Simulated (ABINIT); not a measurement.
Planning a run of ABINIT 10.8.3 on MgO (P6_3/mmc). The input:

```
acell 3*1.0 Angstrom
rprim 
  3.486377862706 0.000000000024 0.000000000000
  -1.743188931373 3.019291796283 0.000000000000
  0.000000000000 0.000000000000 4.178041220000
ntypat 2
znucl 12 8
natom 4
typat 1 1 2 2
xred 
  0.666666666667 0.333333333333 0.750000000000
  0.333333333333 0.666666666667 0.250000000000
  0.666666666667 0.333333333333 0.250000000000
  0.333333333333 0.666666666667 0.750000000000
pp_dirpath "pseudos"
pseudos "Mg.upf, O.upf"
ecut 38
ngkpt 3 3 4
nshiftk 1
shiftk 0 0 0
kptopt 1
chksymbreak 0
istwfk *1
occopt 1
irdwfk 1
optdriver 4
nband 237
gwcalctyp 0
ecutsigx 38
symsigma 1
nkptgw 2
kptgw 
  0.0000000000 0.0000000000 0.0000000000
  0.0000000000 0.0000000000 0.5000000000
bdgw 
  14 18
  13 18
ecuteps 7.48
irdscr 1
ppmodel 1
indata_prefix "in"
outdata_prefix "out"
tmpdata_prefix "tmp"
```

```sh
OMP_NUM_THREADS=1 mpirun -n 4 abinit run.abi > log
```

**Question.** Estimate wall time and host memory on 4 MPI ranks of Arm Neoverse V1, shared host.

It took 24 s; on shared hardware allow 12 s to 49 s. Peak host memory was 1.2 GiB.

[Paths, hosts, dates, memory and timing lines, banners, echoed tables and standing remarks are left out of the program output.]

[Logs are printed without paths, hosts, clocks, repeated set-up lines and the standing remarks that a program may print on its own settings, such as how far it seeks lower states.]

[Runs of the session that timed out or met a known fault of the program may be left out.]

[Hosts, paths, dates, database ids (printed as entryN), source tags and the programs' standing remarks are cut or masked in the printed files.]

[G0W0 gaps are taken among the corrected bands and points alone; a level outside them can change the order at an edge.]

[Where the unnamed code stands beside ABINIT at settings called matched, ABINIT's density can come from a denser mesh and the files from another edition; pairs whose starting gaps differed by over 0.03 eV were left out, so agreement reads better than it is.]
